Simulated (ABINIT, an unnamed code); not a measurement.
**ZnGa2S4 (P-42m): bands and cutoff in G0W0 with ABINIT**

Aim: raise bands and screening cutoff together for ZnGa2S4 (P-42m) and follow gap and time.

Program: ABINIT 10.8.3. Level of theory: LDA and many-body steps on it, plane waves. Results are calculated unless marked as measured.

## (1) The structure

It takes space group P-42m (No. 111, tetragonal). The conventional cell has a = 5.195 Å, b = 5.195 Å, c = 5.369 Å, α = 90.00°, β = 90.00°, γ = 90.00°. Zn has 4 S at 2.33 Å nearest. Nearest to Ga lie 4 S at 2.29 Å. S has 2 Ga at 2.29 Å and 1 Zn at 2.33 Å nearest. Farther neighbours and most contacts between anions are not listed.

The cell and positions are those that the Materials Project relaxed with its own functionals (PBE, PBE+U or r2SCAN), kept fixed.

## (2) Empty states on the mesh, 2×2×2 mesh, 407 bands

This step: ABINIT 10.8.3; DFT, LDA, plane waves, norm-conserving pseudopotentials.

The sums over transitions need many empty states on a uniform mesh; this step solves for them.

run.abi reads:

```
acell 3*1.0 Angstrom
rprim 
  5.194523920000 0.000000000000 0.000000000000
  0.000000000000 5.194523920000 0.000000000000
  0.000000000000 0.000000000000 5.368694140000
ntypat 3
znucl 30 31 16
natom 7
typat 1 2 2 3 3 3 3
xred 
  0.000000000000 0.000000000000 0.000000000000
  0.000000000000 0.500000000000 0.500000000000
  0.500000000000 0.000000000000 0.500000000000
  0.737674620000 0.737674620000 0.244756070000
  0.262325380000 0.262325380000 0.244756070000
  0.262325380000 0.737674620000 0.755243930000
  0.737674620000 0.262325380000 0.755243930000
pp_dirpath "pseudos"
pseudos "Zn.upf, Ga.upf, S.upf"
ecut 45
ngkpt 2 2 2
nshiftk 1
shiftk 0 0 0
kptopt 1
chksymbreak 0
iscf -2
irdden 1
istwfk *1
nband 407
nbdbuf 36
tolwfr 1e-09
nstep 60
prtvol 0
indata_prefix "in"
outdata_prefix "out"
tmpdata_prefix "tmp"
```

Started as:

```
$ OMP_NUM_THREADS=1 mpirun -n 4 abinit run.abi > log
```

Numbers of over 12 decimals in the logs are rounded to 6 here.

Log:

```text
.Version 10.8.3 of ABINIT. v10.8.2 released Aug 2026.

 Symmetries : space group P-4 2 m (#111); Bravais tP (primitive tetrag.)
[... echo of the input left out ...]
== DATASET  1 ==================================================================
-   mpi_nproc: 4, omp_nthreads: 1 (-1 if OMP is not activated)

--- !DatasetInfo
iteration_state: {dtset: 1, }
dimensions: {natom: 7, nkpt: 6, mband: 407, nsppol: 1, nspinor: 1, nspden: 1, mpw: 14128, }
cutoff_energies: {ecut:  45.0, pawecutdg:  -1.0, }
[...]
3.57518    3.59624    3.60123    3.64124    3.64681    3.64682    3.64862    3.65527
   3.65528    3.66480    3.67449    3.67457    3.68940    3.68963    3.70035    3.70204
   3.70229    3.70626    3.70688    3.71120    3.73589    3.74326    3.74815
 prteigrs : prtvol=0 or 1, do not print more k-points.

== END DATASET(S) ==============================================================
================================================================================

 -outvars: echo values of variables after computation  --------
            nband         407
             nkpt           6
          spgroup         111
 [... the other variables as echoed above ...]

 Calculation completed.
```

Run time: 11 min. Hardware: 4 MPI ranks of Arm Neoverse V2, shared host; peak memory 1 GiB.

Numbers from this step:

```yaml
gap: 1.823 eV
k_of_the_valence_top: 0, 0, 0
k_of_the_conduction_bottom: 0, 0, 0
least_direct_gap: 1.823 eV
k_points_computed: 6
lowest_point_of_the_top_converged_band_above_the_valence_top: 90.9356 eV
```

On this mesh the gap is 1.823 eV.

The density comes from a self-consistent run that is not shown.

## (3) Screening, 2×2×2 mesh, 84 bands, screening to 76.2 eV

The RPA dielectric matrix is built and inverted for each q.

This step: RPA screening on LDA, plane waves, norm-conserving pseudopotentials.

Edit run.abi of step 2 so:

```diff
@@ -25,10 +25,11 @@
 chksymbreak 0
-iscf -2
-irdden 1
 istwfk *1
-nband 407
-nbdbuf 36
-tolwfr 1e-09
-nstep 60
-prtvol 0
+occopt 1
+irdwfk 1
+optdriver 3
+nband 84
+ecuteps 2.8
+inclvkb 2
+awtr 1
+symchi 1
 indata_prefix "in"
```

Log:

```text
.Version 10.8.3 of ABINIT. v10.8.2 released Aug 2026.

 Symmetries : space group P-4 2 m (#111); Bravais tP (primitive tetrag.)
[... echo of the input left out ...]
== DATASET  1 ==================================================================
-   mpi_nproc: 4, omp_nthreads: 1 (-1 if OMP is not activated)

--- !DatasetInfo
iteration_state: {dtset: 1, }
dimensions: {natom: 7, nkpt: 6, mband: 84, nsppol: 1, nspinor: 1, nspden: 1, mpw: 14128, }
cutoff_energies: {ecut:  45.0, pawecutdg:  -1.0, }
electrons: {nelect:   8.60000000E+01, charge:   0.00000000E+00, occopt:   1.00000000E+00, tsmear:   1.00000000E-02, }

 SCREENING: Calculation of the susceptibility and dielectric matrices

 Based on a program developped by R.W. Godby, V. Olevano, G. Onida, and L. Reining.
 Incorporated in ABINIT by V. Olevano, G.-M. Rignanese, and M. Torrent.
.Using double precision arithmetic ; gwpc =  8

[... cell and pseudopotentials left out ...]
--------------------------------------------------------------------------------

 ==== K-mesh for the wavefunctions ====
 Number of points in the irreducible wedge :     6
[... list of points left out ...]
 Together with  8 symmetry operations and time-reversal symmetry
 yields     8 points in the full Brillouin Zone.

 ==== Q-mesh for the screening function ====
 Number of points in the irreducible wedge :     6
[... list of points left out ...]
 Together with  8 symmetry operations and time-reversal symmetry
 yields     8 points in the full Brillouin Zone.

 setmesh: FFT mesh size selected  =    40x   40x   40
          total number of points  =        64000

 vcoul_init : cutoff-mode = AUXILIARY_FUNCTION
 q-points for optical limit:   1
     1)      0.000010    0.000020    0.000030

- screening: taking advantage of time-reversal symmetry
- Maximum band index for partially occupied states nbvw = 43
- Remaining bands to be divided among processors   nbcw = 41
- Number of bands treated by each node ~10

 Number of electrons calculated from density =   86.0000; Expected =   86.0000
 average of density, n =  0.087971
 r_s =    1.3948
 omega_plasma =   28.6106 [eV]

 calculating chi0 at frequencies [eV] :
  1    0.000000E+00    0.000000E+00
  2    0.000000E+00    2.861057E+01

--------------------------------------------------------------------------------
  q-point number  1        q = ( 0.000000, 0.000000, 0.000000) [r.l.u.]
--------------------------------------------------------------------------------
[... chi0 elements left out ...]
 For q-point:  0.000010 0.000020 0.000030
  dielectric constant =   9.4132
  dielectric constant without local fields =  10.7186

  Average fulfillment of the sum rule on Im[epsilon] for q-point    1 :     21.21  [%]
[... wings left out ...]
  q-point number  2        q = ( 0.500000, 0.000000, 0.000000) [r.l.u.]
--------------------------------------------------------------------------------
[... chi0 elements left out ...]
  Average fulfillment of the sum rule on Im[epsilon] for q-point    2 :     26.39  [%]

 [... 4 further q-points ...]
```

Elapsed: 50 s, on 4 MPI ranks; peak memory 2.2 GiB.

This step gave:

| Quantity | Value |
| --- | --- |
| ε∞ with local fields, on this mesh, along the program's q direction | 9.413 |
| the same without local fields | 10.72 |
| plasma frequency | 28.61 eV |
| plane waves in the screening matrix | 219 |

Local fields lower ε∞ by 12 %. On a Γ-centred mesh this coarse the value itself is usually too large, while a short band sum pulls it down.

## (4) 84 bands, 76.2 eV

The self-energy is evaluated for the states that the input lists, and the levels follow from it, in one-shot runs by the linearised quasiparticle equation.

This step: G0W0 on LDA, plane waves, norm-conserving pseudopotentials.

Edit run.abi of step 3 so:

```diff
@@ -28,8 +28,15 @@
 irdwfk 1
-optdriver 3
+optdriver 4
 nband 84
+gwcalctyp 0
+ecutsigx 45
+symsigma 1
+nkptgw 1
+kptgw 
+  0.0000000000 0.0000000000 0.0000000000
+bdgw 
+  42 45
 ecuteps 2.8
-inclvkb 2
-awtr 1
-symchi 1
+irdscr 1
+ppmodel 1
 indata_prefix "in"
```

Log:

```text
.Version 10.8.3 of ABINIT. v10.8.2 released Aug 2026.

 Symmetries : space group P-4 2 m (#111); Bravais tP (primitive tetrag.)
[... echo of the input left out ...]
== DATASET  1 ==================================================================
-   mpi_nproc: 4, omp_nthreads: 1 (-1 if OMP is not activated)

--- !DatasetInfo
iteration_state: {dtset: 1, }
dimensions: {natom: 7, nkpt: 6, mband: 84, nsppol: 1, nspinor: 1, nspden: 1, mpw: 14128, }
cutoff_energies: {ecut:  45.0, pawecutdg:  -1.0, }
electrons: {nelect:   8.60000000E+01, charge:   0.00000000E+00, occopt:   1.00000000E+00, tsmear:   1.00000000E-02, }

 SIGMA: Calculation of the GW corrections

 Based on a program developped by R.W. Godby, V. Olevano, G. Onida, and L. Reining.
 Incorporated in ABINIT by V. Olevano, G.-M. Rignanese, and M. Torrent.
.Using double precision arithmetic ; gwpc =  8

[... cell and pseudopotentials left out ...]
--------------------------------------------------------------------------------

 ==== K-mesh for the wavefunctions ====
 Number of points in the irreducible wedge :     6
[... list of points left out ...]
 Together with  8 symmetry operations and time-reversal symmetry
 yields     8 points in the full Brillouin Zone.

 ==== Q-mesh for screening function ====
 Number of points in the irreducible wedge :     6
[... list of points left out ...]
 Together with  8 symmetry operations and time-reversal symmetry
 yields     8 points in the full Brillouin Zone.

 vcoul_init : cutoff-mode = AUXILIARY_FUNCTION
 q-points for optical limit:   1
     1)      0.000010    0.000020    0.000030
 setmesh: FFT mesh size selected  =    60x   60x   64
          total number of points  =       230400

 Number of electrons calculated from density =   86.0000; Expected =   86.0000
 average of density, n =  0.087971
 r_s =    1.3948
 omega_plasma =   28.6106 [eV]

 === KS Band Gaps ===
  >>>> For spin  1
   Minimum direct gap =   1.8234 [eV], located at k-point      :   0.0000  0.0000  0.0000
   Fundamental gap    =   1.8234 [eV], Top of valence bands at :   0.0000  0.0000  0.0000
                                       Bottom of conduction at :   0.0000  0.0000  0.0000
 SIGMA fundamental parameters:
 PLASMON POLE MODEL  1
 number of plane-waves for SigmaX                14063
 number of plane-waves for SigmaC and W            219
 number of plane-waves for wavefunctions         14063
 number of bands                                    84
 number of independent spin polarizations            1
 number of spinorial components                      1
 number of k-points in IBZ                           6
 number of q-points in IBZ                           6
 number of symmetry operations                       8
 number of k-points in BZ                            8
 number of q-points in BZ                            8
 number of frequencies for dSigma/dE                 9
 frequency step for dSigma/dE [eV]                0.25
 number of omega for Sigma on real axis              0
 max omega for Sigma on real axis  [eV]           0.00
 zcut for avoiding poles [eV]                     0.10

 EPSILON^-1 parameters (SCR file):
 dimension of the eps^-1 matrix on file            219
 dimension of the eps^-1 matrix used               219
 number of plane-waves for wavefunctions         14063
 number of bands                                    84
 number of q-points in IBZ                           6
 number of frequencies                               2
 number of real frequencies                          1
 number of imag frequencies                          1

 matrix elements of self-energy operator (all in [eV])

 Perturbative Calculation

--- !SelfEnergy_ee
iteration_state: {dtset: 1, }
kpoint     : [   0.000,    0.000,    0.000, ]
spin       : 1
KS_gap     :    1.823
QP_gap     :    3.300
Delta_QP_KS:    1.476
data: !SigmaeeData |
     Band     E0 <VxcDFT>   SigX SigC(E0)      Z dSigC/dE  Sig(E)    E-E0       E
       42   3.400 -14.285 -17.205   2.970   0.786  -0.272 -14.246   0.040   3.439
       43   3.400 -14.285 -17.205   2.970   0.786  -0.272 -14.246   0.040   3.439
       44   5.223 -12.766  -8.089  -2.803   0.809  -0.236 -11.250   1.516   6.739
       45   6.071 -12.598  -8.014  -2.674   0.814  -0.229 -11.044   1.554   7.625

== END DATASET(S) ==============================================================
================================================================================

 -outvars: echo values of variables after computation  --------
           etotal      0.0000000000E+00
            nband          84
             nkpt           6
          spgroup         111
 [... the other variables as echoed above ...]

 Calculation completed.
```

Elapsed: 5.1 s, on 4 MPI ranks; peak memory 1.4 GiB.

This step gave:

- G0W0 gap on the points computed: 3.3 eV
- starting gap on the mesh: 1.823 eV
- k of the valence top: 0, 0, 0
- k of the conduction bottom: 0, 0, 0
- Z at the valence top: 0.786
- Z at the conduction bottom: 0.809
- least direct G0W0 gap on the computed points: 3.3 eV

The gap on the mesh goes from 1.82 eV to 3.30 eV, a correction of +1.48 eV.

## (5) Screening, 2×2×2 mesh, 177 bands, screening to 141.5 eV

This step: RPA screening on LDA, plane waves, norm-conserving pseudopotentials.

Edit run.abi of step 4 so:

```diff
@@ -28,15 +28,8 @@
 irdwfk 1
-optdriver 4
-nband 84
-gwcalctyp 0
-ecutsigx 45
-symsigma 1
-nkptgw 1
-kptgw 
-  0.0000000000 0.0000000000 0.0000000000
-bdgw 
-  42 45
-ecuteps 2.8
-irdscr 1
-ppmodel 1
+optdriver 3
+nband 177
+ecuteps 5.2
+inclvkb 2
+awtr 1
+symchi 1
 indata_prefix "in"
```

Log:

```text
.Version 10.8.3 of ABINIT. v10.8.2 released Aug 2026.

 Symmetries : space group P-4 2 m (#111); Bravais tP (primitive tetrag.)
[... echo of the input left out ...]
== DATASET  1 ==================================================================
-   mpi_nproc: 4, omp_nthreads: 1 (-1 if OMP is not activated)

--- !DatasetInfo
iteration_state: {dtset: 1, }
dimensions: {natom: 7, nkpt: 6, mband: 177, nsppol: 1, nspinor: 1, nspden: 1, mpw: 14128, }
cutoff_energies: {ecut:  45.0, pawecutdg:  -1.0, }
electrons: {nelect:   8.60000000E+01, charge:   0.00000000E+00, occopt:   1.00000000E+00, tsmear:   1.00000000E-02, }

 SCREENING: Calculation of the susceptibility and dielectric matrices

 Based on a program developped by R.W. Godby, V. Olevano, G. Onida, and L. Reining.
 Incorporated in ABINIT by V. Olevano, G.-M. Rignanese, and M. Torrent.
.Using double precision arithmetic ; gwpc =  8

[... cell and pseudopotentials left out ...]
--------------------------------------------------------------------------------

 ==== K-mesh for the wavefunctions ====
 Number of points in the irreducible wedge :     6
[... list of points left out ...]
 Together with  8 symmetry operations and time-reversal symmetry
 yields     8 points in the full Brillouin Zone.

 ==== Q-mesh for the screening function ====
 Number of points in the irreducible wedge :     6
[... list of points left out ...]
 Together with  8 symmetry operations and time-reversal symmetry
 yields     8 points in the full Brillouin Zone.

 setmesh: FFT mesh size selected  =    40x   40x   45
          total number of points  =        72000

 vcoul_init : cutoff-mode = AUXILIARY_FUNCTION
 q-points for optical limit:   1
     1)      0.000010    0.000020    0.000030

- screening: taking advantage of time-reversal symmetry
- Maximum band index for partially occupied states nbvw = 43
- Remaining bands to be divided among processors   nbcw = 134
- Number of bands treated by each node ~33

 Number of electrons calculated from density =   86.0000; Expected =   86.0000
 average of density, n =  0.087971
 r_s =    1.3948
 omega_plasma =   28.6106 [eV]

 calculating chi0 at frequencies [eV] :
  1    0.000000E+00    0.000000E+00
  2    0.000000E+00    2.861057E+01

--------------------------------------------------------------------------------
  q-point number  1        q = ( 0.000000, 0.000000, 0.000000) [r.l.u.]
--------------------------------------------------------------------------------
[... chi0 elements left out ...]
 For q-point:  0.000010 0.000020 0.000030
  dielectric constant =   9.4497
  dielectric constant without local fields =  10.7560

  Average fulfillment of the sum rule on Im[epsilon] for q-point    1 :     35.73  [%]
[... wings left out ...]
  q-point number  2        q = ( 0.500000, 0.000000, 0.000000) [r.l.u.]
--------------------------------------------------------------------------------
[... chi0 elements left out ...]
  Average fulfillment of the sum rule on Im[epsilon] for q-point    2 :     38.55  [%]

 [... 4 further q-points ...]
```

The job ended after 2.9 min (4 MPI ranks; peak memory 3.1 GiB; 12 min of CPU time).

This step gave:

| Item | Value |
| --- | --- |
| ε∞ with local fields, on this mesh, along the program's q direction | 9.450 |
| the same without local fields | 10.76 |
| plasma frequency | 28.61 eV |
| plane waves in the screening matrix | 539 |

[end of part 1 of 2]

[Paths, hosts, dates, memory and timing lines, banners, echoed tables and standing remarks are left out of the program output.]

[Logs are printed without paths, hosts, clocks, repeated set-up lines and the standing remarks that a program may print on its own settings, such as how far it seeks lower states.]

[Runs of the session that timed out or met a known fault of the program may be left out.]

[Hosts, paths, dates, database ids (printed as entryN), source tags and the programs' standing remarks are cut or masked in the printed files.]

[G0W0 gaps are taken among the corrected bands and points alone; a level outside them can change the order at an edge.]

[Where the unnamed code stands beside ABINIT at settings called matched, ABINIT's density can come from a denser mesh and the files from another edition; pairs whose starting gaps differed by over 0.03 eV were left out, so agreement reads better than it is.]
